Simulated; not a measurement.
# Functionals, potentials and the resistivity of TiSe2 (P-3m1), part 2 of 4

Each step names its level of theory.

So far. Step 2 (Relaxing tightly for phonons): The largest force is now 5.9e-5 eV/Å and the largest stress component 3.9e-4 GPa. Step 3 (Relaxing tightly for phonons (LDA, PAW)): The largest force is now 5.6e-5 eV/Å and the largest stress component 8.0e-4 GPa, small enough for phonons.

## Step 4: Resistivity: LDA at its own relaxed cell

Level of this step: DFT LDA, scalar-relativistic, plane waves, PAW.

The functional sets the lattice constant, the bands and the force constants.

The input, input.yaml:

```yaml
crystal:
  lattice:
    - [3.4426144042, 0.0, 0.0]
    - [-1.7213072021, 2.9813915295, 0.0]
    - [0.0, 0.0, 5.7801439271]
  atoms:
    - { symbol: Ti, position: [0.0, 0.0, 0.0] }
    - { symbol: Se, position: [0.3333333333, 0.6666666667, 0.2653450684] }
    - { symbol: Se, position: [0.6666666667, 0.3333333333, 0.7346549316] }
kpoints:
  mp_grid: { grid: [9, 9, 4] }
hamiltonian:
  xc: lda
scf:
  occupations: { method: methfessel_paxton, width: 0.2 }
output:
  eigenvalues: true
phonons:
  method: dfpt
  qmesh: [3, 3, 1]
  temperatures: { t_max: 1000, t_step: 50 }
  qpath:
    path:
      - [[0.0, 0.0, 0.0], [0.5, 0.0, 0.0], [0.33333333, 0.33333333, 0.0], [0.0, 0.0, 0.0], [0.0, 0.0, 0.5], [0.5, 0.0, 0.5], [0.33333333, 0.33333333, 0.5], [0.0, 0.0, 0.5]]
      - [[0.5, 0.0, 0.5], [0.5, 0.0, 0.0]]
      - [[0.33333333, 0.33333333, 0.5], [0.33333333, 0.33333333, 0.0]]
    npoints: 10
  electrical_resistivity:
    mesh: [12, 12, 8]
    temperatures: [20.0, 50.0, 80.0, 100.0, 150.0, 200.0, 273.0, 300.0, 400.0, 500.0, 600.0, 800.0]
  superconductivity: { mesh: [12, 12, 8], eliashberg_equations: false }
```

Launch:

```console
dft run input.yaml --threads 8 --pin off --max-ram 16384MiB --backend cpu --events-out ev --progress --plain --runs-dir out
```

Numbers of over 12 decimals in the logs are rounded to 6 here.

The program printed:

```text
[...]
Crystal: 3 atoms, lattice volume = 59.326 Å³
Basis set: ecut = 420 eV, 1135 PW (Γ), exchange–correlation on 48×48×80 points (8 copies of the dense FFT grid, shifted against one another)
Bands: 27, of which v1, the nominal top of the filled ones, is band 22 counted from 1 (21 counted from 0)
Symmetry: 12 space group operations
k-points: 43 of 324
[...]
SCF iter   1: F=—  HF=-13220.311063 eV  |F-HF|=—  |Δ(HF+E_count)|=         —  Δρ=5.41e-3  dr2=9.97e-3  ethr=1.77e-3  ⟨swp⟩=5.0  Hψ=4185  notcnv=0
[...]
SCF iter   9: F=-13220.309936 eV  HF=-13220.309936 eV  |F-HF|=5.46e-12  |Δ(HF+E_count)|=  9.09e-12  S|Δr|=    0.00e0  Δρ=2.54e-8  dr2=2.20e-13  ethr=1.00e-12  ⟨swp⟩=5.4  Hψ=4528  notcnv=0
SCF 1 converged in 9 iterations: F = -13220.309936 eV  dr2 = 2.20e-13
[...]
phonons: the bands overlap, so this run is a metal and interpolates without the dipole-dipole term. If the crystal is really an insulator or semiconductor, its LO-TO splitting is missing
NSCF: frozen V_eff on 43 k-points
[...]
DFPT response loops at q = (0, 0, 0) (fractional): preconditioner auto → Kerker (q_TF=auto, 2.596 Å⁻¹) (partly filled bands, converged f_vac=0.014); β = 1.00, the filter's whole step (`scf.mixing.beta` (0.50) is not read by the response loops under this deck's `scf.mixing.preconditioner`; to damp them name `kerker` or `kerker_dos`, under which they read `scf.mixing.beta`, and type it under 1.00, their step now; both keys bind the ground state too); Broyden in place of MSR1
[...]
SCF iter   1: F=—  HF=-13220.311063 eV  |F-HF|=—  |Δ(HF+E_count)|=         —  Δρ=5.41e-3  dr2=9.97e-3  ethr=1.77e-3  ⟨swp⟩=5.0  Hψ=4185  notcnv=0
[...]
SCF iter   9: F=-13220.309936 eV  HF=-13220.309936 eV  |F-HF|=5.46e-12  |Δ(HF+E_count)|=  9.09e-12  S|Δr|=    0.00e0  Δρ=2.50e-8  dr2=2.06e-13  ethr=1.00e-12  ⟨swp⟩=2.3  Hψ=2290  notcnv=0
SCF 2 converged in 9 iterations: F = -13220.309936 eV  dr2 = 2.06e-13
[...]
SCF converged after 9 iterations
Stability not checked: this state was not tested for a lower state beside it, because cold or Methfessel-Paxton smearing, or corrected tetrahedra, fill the levels in a way that the test cannot read (fill_not_monotonic; see scf.lower_state_search)
Free energy (F): -13220.309936 eV
[...]
Internal energy: -13220.309974 eV  (E = F + TS)
E sigma→0 (E₀):  -13220.309945 eV
Entropy (-TS):   0.000038 eV (0.013 meV/atom)
Fermi energy:    10.742609 eV
[...]
--- Band table (eV; the first three rows and the last of 43) ---
  k-point 0: bands = [... 18 lower, 8.4868, 11.2624, 11.3006, 11.3006, 11.3378, 11.4875, 11.4875, 14.2550, ... 1 higher]
  k-point 1: bands = [... 18 lower, 8.5288, 9.5533, 11.2734, 11.2734, 11.3215, 11.3215, 12.0083, 14.5120, ... 1 higher]
  k-point 2: bands = [... 18 lower, 8.5737, 8.5737, 11.1396, 11.1396, 11.2771, 11.2771, 12.1357, 14.7625, ... 1 higher]
  k-point 42: bands = [... 18 lower, 6.8784, 7.2571, 8.6657, 8.6657, 12.0600, 12.0705, 12.0705, 14.6174, ... 1 higher]
--- Phonons (Γ-DFPT): 4 representative perturbations + reference (Σ response iterations 18) ---
  ASR residual: 1.163e-5 → 0.000e0 eV/Å²; symmetrization residual: 3.828e-7 eV/Å²
  ASR residual per site (eV/Å²): 1.16e-5 4.36e-6 4.36e-6
  Γ frequencies (cm⁻¹): 0.00 0.00 0.00 143.84 143.84 195.18 195.18 205.41 324.57
--- Phonons (arbitrary-q DFPT): 3 irreducible q on the 3×3×1 mesh ---
  q = [0.0000, 0.0000, 0.0000] (star 1, of the zone-centre solve; hermiticity 5.38e-8, symmetrization 3.43e-12): -0.00 0.00 0.00 143.84 143.84 195.18 195.18 205.41 324.57
  q = [0.0000, 0.3333, 0.0000] (star 6, 6 solved perturbations on 180 of 324 k-point pairs; hermiticity 2.76e-8, symmetrization 2.11e-10): 91.32 101.22 126.90 141.42 162.29 175.98 190.92 254.63 301.09
  q = [0.3333, 0.3333, 0.0000] (star 2, 4 solved perturbations in 476 linear systems a pass and spin channel, the states on 171 of 324 k-point pairs; hermiticity 5.73e-7, symmetrization 2.83e-7): 120.15 138.87 138.87 168.92 168.92 192.10 232.87 281.30 281.30
  sum rule: each row above includes the acoustic sum rule's correction from the zone centre's row sums; it moved no ω² by more than (0.26 cm⁻¹)²
  mesh force constants: q→R imaginary residual 0.00e0; ASR residual 1.163e-5 → 0.000e0 eV/Å²; symmetrization residual 3.553e-15 eV/Å²
  interpolated dispersion: 93 rows × 9 modes
  density of states and harmonic sums: on the 21×21×11 q-mesh, interpolated from the force constants of a 3×3×1 supercell (no non-analytic term)
  largest difference from the sums on the solved wave vectors: F 6.95e-2 eV, S 9.81e-5 and C_V 2.87e-5 eV/K
  zero-point energy: 0.097177 eV/cell   skipped modes (ω ≤ 0): 3   left out of the sums: 6.87e-5 of the cell's modes: C_V's classical limit lies that fraction below 3 k_B per atom; for a crystal, a wire or a layer, F and S can be off by more, and a phonons.interpolated_qmesh denser along its periods is the remedy for the sampling
--- Electrical resistivity: potentials and phonons of a 3×3×1 supercell ---
  scattering by harmonic phonons alone, with no dipole-dipole term; scattering by other electrons, impurities, surfaces and spin disorder is left out, and so is spin–orbit coupling
  the resistivity is that of a variational response, whose dependence on the energy is improved iteratively
  at the Fermi level of each mesh (of a tensor a third of its trace):
           mesh   spin    states/(eV spin)  plasma energy (eV)         λ      λ_tr    ħω_log (meV)
        12×12×8                     0.5079              2.8728    0.3831    0.4782          18.336
          6×6×4                     0.4783              2.2261    0.2866    0.3768          18.867
  resistivity on the deck's mesh, µΩ·cm:
     T (K)       trace/3  mesh converged            xx            yy            zz    lowest order   relaxation time
     20.00     5.2173e-2              no     4.7860e-2     4.7860e-2     6.0800e-2       9.4129e-2         6.6759e-2
     50.00      2.0623e0              no      2.1505e0      2.1505e0      1.8859e0        3.1298e0          2.0207e0
     80.00      7.9195e0              no      8.2139e0      8.2139e0      7.3307e0        9.9319e0          7.4147e0
    100.00      1.2894e1              no      1.3242e1      1.3242e1      1.2198e1        1.5190e1          1.1960e1
    150.00      2.5904e1              no      2.6110e1      2.6110e1      2.5492e1        2.8598e1          2.3839e1
    200.00      3.8235e1              no      3.8197e1      3.8197e1      3.8311e1        4.1484e1          3.5110e1
    273.00      5.4744e1              no      5.4395e1      5.4395e1      5.5441e1        5.9173e1          5.0221e1
    300.00      6.0461e1              no      6.0012e1      6.0012e1      6.1358e1        6.5423e1          5.5459e1
    400.00      8.0146e1              no      7.9300e1      7.9300e1      8.1837e1        8.7419e1          7.3521e1
    500.00      9.7773e1              no      9.6432e1      9.6432e1      1.0046e2        1.0786e2          8.9743e1
    600.00      1.1367e2              no      1.1168e2      1.1168e2      1.1767e2        1.2695e2          1.0440e2
    800.00      1.4123e2              no      1.3741e2      1.3741e2      1.4888e2        1.6176e2          1.2998e2
  mean free path at 20 K (of a tensor a third of its trace): 7902 nm by what each carries, 5879 by the Fermi surface alone
[...]
the resistivity times a path that all electrons share, by the Fermi surface of the deck's mesh alone (a third of the trace): 3.075e-15 Ω·m²
  not converged in the mesh (λ; λ_tr; the resistivity at 20 K by 24.63 %; the resistivity at 50 K by 49.64 %; the resistivity at 80 K by 48.38 %; the resistivity at 100 K by 46.67 %; the resistivity at 150 K by 46.18 %; the resistivity at 200 K by 48.55 %; the resistivity at 273 K by 52.64 %; the resistivity at 300 K by 53.82 %; the resistivity at 400 K by 56.82 %; the resistivity at 500 K by 57.13 %; the resistivity [...]
  vibrations of 9 cells: unjudged by the run; compare a larger repeat
  the changes of the potential over all sites missed a rigid shift's by 0.00 % (the site terms' by 0.03 %)
  between the force constants' wavevectors the phonons are obtained by Fourier interpolation alone: along a vector of fewer than three repeats the shortest translation of the supercell is 5.780 Å, and under 7.500 Å the phonon self-energy is left out by default: enlarge phonons.supercell (under dfpt, phonons.qmesh)
--- Superconductivity: potentials and phonons of a 3×3×1 supercell ---
  pairing by harmonic phonons, in the closed forms alone; spin fluctuations are left out, and so is spin–orbit coupling
           mesh         λ    ħω_log (meV)  μ* declared at (meV)
        12×12×8    0.3831          18.336               20.782
          6×6×4    0.2866          18.867               21.215
  λ by the species' shares of the modes' patterns: Ti 0.1396, Se 0.2436
  transition temperature on the deck's mesh (K), isotropic and anisotropic, restricted to the Fermi surface (FSR) and over the full bandwidth (FBW), and the last with the density of states resolved in a narrower window:
        μ*   McMillan   Allen–Dynes      iso. FSR      iso. FBW    aniso. FSR    aniso. FBW  narrow window
      0.08      1.122         1.140             -             -             -             -              -
      0.10      0.692         0.702             -             -             -             -              -
      0.12      0.386         0.391             -             -             -             -              -
      0.13      0.274         0.278             -             -             -             -              -
      0.14      0.187         0.189             -             -             -             -              -
      0.16      0.075         0.076             -             -             -             -              -
      0.20      0.004         0.004             -             -             -             -              -
  not judged without the Eliashberg equations: between neighbouring meshes, the two finest first, λ moves by 25.19 %
  vibrations of 9 cells: unjudged by the run; compare a larger repeat
[...]
```

It took 77 s on 8 threads of Arm Neoverse V1, shared host; peak memory 1.1 GiB; 9.3 min of CPU time.

Numbers from this step:

```yaml
zero_point_energy: 0.09718 eV/cell
share_of_imaginary_modes_in_the_plain_interpolation_between_solved_wavevectors: 0
highest_frequency_solved_or_plainly_interpolated: 331.7 cm⁻¹
debye_temperature_second_moment: 346 K
resistivity_at_300_k: 60.46 μΩ cm, mean of the axes
coupling_constant_lambda: 0.3831
density_of_states_at_the_fermi_level: 0.5079 states/eV a spin and cell
log_mean_phonon_energy_omega_log: 18.34 meV
transport_coupling_constant_lambda_tr: 0.5375, 0.5375, 0.3597 (xx, yy, zz)
drude_plasma_energy: 3.044, 3.044, 2.495 eV (xx, yy, zz)
resistivity_times_mean_free_path: 27.73, 27.73, 36.78 × 10⁻¹⁶ Ω m² (xx, yy, zz)
second_moment_phonon_energy_omega: 20.78 meV
```

Solved on the 3×3×1 mesh alone; all other wavevectors are interpolated, and an axis with one point has no dispersion of its own. The phonon branches at the labelled points (cm⁻¹):

```tsv
point	branch 1	branch 2	branch 3	branch 4	branch 5	branch 6	branch 7	branch 8	branch 9
Γ	0	0	0	144	144	195	195	205	325
halfway	68	74	114	135	168	168	188	256	295
M	114	120	143	152	154	177	204	236	323
halfway	118	130	147	157	164	191	222	235	313
K	120	139	139	169	169	192	233	281	281
halfway	73	83	130	149	165	180	185	267	282
Γ	0	0	0	144	144	195	195	205	325
halfway	48	48	68	128	128	187	200	200	328
A	91	91	94	94	114	156	204	204	332
halfway	84	120	123	124	147	160	172	257	301
L	117	136	143	155	155	166	184	247	323
halfway	126	139	151	155	156	179	218	245	312
H	135	135	146	162	172	172	241	281	281
halfway	104	118	126	136	148	162	187	266	288
A	91	91	94	94	114	156	204	204	332
jump to L	117	136	143	155	155	166	184	247	323
halfway	115	130	139	151	154	180	190	243	323
M	114	120	143	152	154	177	204	236	323
jump to H	135	135	146	162	172	172	241	281	281
halfway	130	137	137	171	171	180	237	281	281
K	120	139	139	169	169	192	233	281	281
```

The phonon branches as a text plot (rows in cm⁻¹):

```
    325 |**     ***          ********     ***         *******
    311 |  *  **   *        *        ** **   *
    297 |   **      * **   *           *      * **   *
    283 |            *  ***                    *  ***        ****
    270 |             *  **                     * ***
    256 |    **     *  **  *           ***    *  *   *
    242 |   *  *****        *         *   *******        *******
    228 |  *       *****             *       *   *    *         *
    214 |**       *     *    *     **             *    *
    200 |      ***            *******              *  ***  **
    187 |******   ************  *    ** *****       **   **    **
    173 |   ******  ****  ***    *     *   ********      ********
    159 |  *********   ******     **   *************** ******
    145 |**** ** ***************    *******************  *****  *
    131 |    **** *** **  *     *    * **  * ******** *  **  ***
    117 |      **********        **** *   ***     **** ******   *
    104 |     **        ** *      ****   *          ****
     90 |   ***          *       ***** **            ****
     76 |    *            * *         *
     62 |  **              *     *
     48 | * *               *   *
     35 |  *                   **
     21 |**                  * *
      7 |*                   **
         Γ      M    K        Γ   A       L    H       A|L M|H  K
```

The Eliashberg function α²F has structure finer than the step of the table below, so its rows give means over 1 meV, whole bins alone (the curve runs from 0.161 to 41.0 meV). Peaks (meV: height): α²F 14.3: 0.337, 17.5: 0.515, 19.1: 0.374, 23.3: 0.227, 30.7: 0.226, 37.1: 0.107; α²F tr 14.3: 0.409, 17.5: 0.646, 19.1: 0.481, 23.3: 0.291, 30.7: 0.359, 39.7: 0.164.

The Eliashberg function α²F by phonon energy; means over each step:

```tsv
phonon energy (meV)	α²F	α²F tr
1	2.7e-6	2.7e-6
2	2.1e-4	1.5e-4
3	0.00130	9.3e-4
4	0.00313	0.00250
5	0.00555	0.00504
6	0.00743	0.00808
7	0.00878	0.0105
8	0.0104	0.0126
9	0.0128	0.0152
10	0.0176	0.0200
11	0.0278	0.0296
12	0.0445	0.0499
13	0.0835	0.102
14	0.224	0.274
15	0.184	0.219
16	0.170	0.198
17	0.413	0.516
18	0.306	0.383
19	0.313	0.405
20	0.249	0.287
21	0.0975	0.105
22	0.148	0.176
23	0.204	0.256
24	0.109	0.115
25	0.0418	0.0390
26	0.0604	0.0492
27	0.0822	0.0836
28	0.0743	0.117
29	0.0772	0.153
30	0.152	0.242
31	0.162	0.245
32	0.0882	0.120
33	0.0257	0.0347
34	1.5e-4	1.2e-4
35	0.00304	0.00451
36	0.0462	0.0654
37	0.0957	0.143
38	0.0793	0.118
39	0.0832	0.136
40	0.0474	0.0897
```

Resistivity, by row:

```tsv
T (K)	ρ_xx (μΩ cm)	ρ_yy	ρ_zz	ρ by Ziman's lowest order, mean	ρ by relaxation times, mean	within 2 % of the coarser mesh
20	0.04786	0.04786	0.0608	0.09413	0.06676	no
50	2.151	2.151	1.886	3.13	2.021	no
80	8.214	8.214	7.331	9.932	7.415	no
100	13.24	13.24	12.2	15.19	11.96	no
150	26.11	26.11	25.49	28.6	23.84	no
200	38.2	38.2	38.31	41.48	35.11	no
273	54.4	54.4	55.44	59.17	50.22	no
300	60.01	60.01	61.36	65.42	55.46	no
400	79.3	79.3	81.84	87.42	73.52	no
500	96.43	96.43	100.5	107.9	89.74	no
600	111.7	111.7	117.7	127	104.4	no
800	137.4	137.4	148.9	161.8	130	no
```

Some points of the scattering mesh along the symmetry lines, up to three branches each (those of largest λ), at most 39 rows; the frequencies are those of the scattering step, which can differ from the solved and plainly interpolated ones; single rows converge slowly. Mode couplings:

```tsv
q1	q2	q3	branch	ħω (meV)	λ_q	half width (meV)
0.3333	0.3333	0	2	17.22	0.0267	0.0126
0.3333	0.3333	0	3	17.22	0.0267	0.0126
0.3333	0.3333	0	6	23.82	0.0225	0.0204
0	0	0.375	6	20.95	0.0648	0.0454
0	0	0.375	7	25.16	0.146	0.148
0	0	0.375	8	25.16	0.146	0.148
0.4167	0.1667	0.5	2	17.22	0.0543	0.0257
0.4167	0.1667	0.5	4	19.22	0.0512	0.0302
0.4167	0.1667	0.5	8	30.35	0.0454	0.0667
0.5	0	0.375	1	14.44	0.229	0.0763
0.5	0	0.375	2	17.03	1.01	0.469
0.5	0	0.375	8	30.51	0.0798	0.118
0.3333	0.3333	0	2	17.22	0.0267	0.0126
0.3333	0.3333	0	3	17.22	0.0267	0.0126
0.3333	0.3333	0	6	23.82	0.0225	0.0204
```

The Eliashberg function α²F has structure finer than the step of the table below, so its rows give means over 1 meV, whole bins alone (the curve runs from 0.161 to 41.0 meV). Peaks (meV: height): α²F 14.3: 0.337, 17.5: 0.515, 19.1: 0.374, 23.3: 0.227, 30.7: 0.226, 37.1: 0.107; Ti 17.5: 0.289, 18.8: 0.0735, 23.3: 0.062, 30.7: 0.135, 37.1: 0.0829; Se 14.3: 0.299, 17.5: 0.226, 19.1: 0.307, 23.0: 0.166, 30.7: 0.0903.

The Eliashberg function α²F by phonon energy; means over each step:

```tsv
phonon energy (meV)	α²F	Ti	Se
1	2.7e-6	0	2.7e-6
2	2.1e-4	3.0e-5	1.8e-4
3	0.00130	3.1e-4	0.00101
4	0.00313	7.4e-4	0.00239
5	0.00555	0.00131	0.00418
6	0.00743	0.00181	0.00562
7	0.00878	0.00217	0.00663
8	0.0104	0.00260	0.00777
9	0.0128	0.00329	0.00949
10	0.0176	0.00476	0.0129
11	0.0278	0.00784	0.0199
12	0.0445	0.0117	0.0328
13	0.0835	0.0171	0.0664
14	0.224	0.0305	0.194
15	0.184	0.0275	0.156
16	0.170	0.0567	0.114
17	0.413	0.222	0.191
18	0.306	0.139	0.167
19	0.313	0.0610	0.252
20	0.249	0.0526	0.197
21	0.0975	0.0196	0.0779
22	0.148	0.0410	0.107
23	0.204	0.0556	0.148
24	0.109	0.0438	0.0653
25	0.0418	0.0169	0.0249
26	0.0604	0.0317	0.0288
27	0.0822	0.0463	0.0360
28	0.0743	0.0435	0.0308
29	0.0772	0.0477	0.0295
30	0.152	0.0945	0.0572
31	0.162	0.101	0.0608
32	0.0882	0.0599	0.0282
33	0.0257	0.0182	0.00750
34	1.5e-4	1.1e-4	2.4e-5
35	0.00304	0.00231	7.4e-4
36	0.0462	0.0356	0.0105
37	0.0957	0.0745	0.0212
38	0.0793	0.0637	0.0155
39	0.0832	0.0690	0.0142
40	0.0474	0.0385	0.00885
```

λ by element:

```tsv
share in the modes' patterns	λ
Ti	0.1396
Se	0.2436
```

λ by pair of elements:

```tsv
motions of the sites of	λ
Ti-Ti	0.3571
Ti-Se	-0.2603
Se-Se	0.2864
```

Largest shares of lambda; single rows converge slowly. Strongest modes:

```tsv
q1	q2	q3	star	branch	ħω (meV)	λ_q	half width (meV)
0	0.4167	-0.25	6	3	16.7	1.078	0.4796
0	-0.5	0.375	6	2	17.03	1.013	0.4689
0	0.4167	-0.375	6	3	17.31	0.9718	0.4645
0	0.4167	-0.125	6	3	16.21	0.9439	0.3956
0	0.4167	0.125	6	1	13.95	0.8346	0.2593
0	0.4167	0.25	6	1	13.61	0.8161	0.241
0	-0.5	0.125	6	1	14.18	0.7952	0.2552
0	-0.5	0.25	6	3	17.28	0.6956	0.3315
```

300 K. Cumulative share of the conductivity against mean free path:

```tsv
mean free path (nm)	along x	along z
1.12	0.00203	0.00288
1.26	0.00245	0.00852
1.41	0.00290	0.0158
1.58	0.00491	0.0168
1.78	0.00754	0.0201
2.00	0.0149	0.0437
2.24	0.0226	0.0609
2.51	0.0392	0.0737
2.82	0.0594	0.0825
3.16	0.0888	0.0999
3.55	0.152	0.117
3.98	0.284	0.155
4.47	0.466	0.198
5.01	0.566	0.223
5.62	0.636	0.255
6.31	0.693	0.287
7.08	0.758	0.374
7.94	0.817	0.415
8.91	0.872	0.524
10	0.915	0.664
11.2	0.957	0.807
12.6	0.992	0.909
14.1	0.998	0.937
```

Resistivity by mesh:

```tsv
mesh	T (K)	mean rho (μΩ cm)
12x12x8	20	0.05217
12x12x8	300	60.46
12x12x8	800	141.2
6x6x4	20	0.04134
6x6x4	300	81.31
6x6x4	800	195.8
```

Harmonic mean-square displacement, third of the trace. U eq, by row:

```tsv
T (K)	Ti1 U_eq (Å²)	Se2 U_eq (Å²)	Se3 U_eq (Å²)
0	0.00202	0.00156	0.00156
100	0.00295	0.00246	0.00246
300	0.00693	0.00612	0.00612
600	0.01345	0.01199	0.01199
```

No LO-TO term; unit eigenvectors of the mass-weighted matrix. The modes at Γ (shares of kinetic energy by element, %):

```tsv
mode	frequency (cm⁻¹)	symmetry	Ti %	Se %
1	0.0	unnamed	23	77
2	0.0	unnamed	23	77
3	0.0	unnamed	23	77
4	143.8	Eg	0	100
5	143.8	Eg	0	100
6	195.2	Eu	77	23
7	195.2	Eu	77	23
8	205.4	A1g	0	100
9	324.6	A2u	77	23
```

Displacements in mode 4 (143.8 cm⁻¹), the largest set to 1:
```
Ti1  0.00  0.00  0.00
Se2 -1.00  0.59  0.00
Se3  1.00 -0.59  0.00
```

Displacements in mode 8 (205.4 cm⁻¹), the largest set to 1:
```
Ti1  0.00  0.00  0.00
Se2  0.00  0.00  1.00
Se3  0.00  0.00 -1.00
```

By its own test the run is not converged in the mesh. λ = 0.383 and 60.5 μΩ cm at 300 K. The run's own test puts 54 % between its two finest meshes on the component of the resistivity at 300 K that moves most, so it is not converged. By the run's own test λ moves by 25 % between its two finest scattering meshes.

(Continued in part 3 of 4.)

[Logs are printed without paths, hosts, clocks, repeated set-up lines and the standing remarks that a program may print on its own settings, such as how far it seeks lower states.]

[Hosts, paths, dates, database ids (printed as entryN), source tags and the programs' standing remarks are cut or masked in the printed files.]
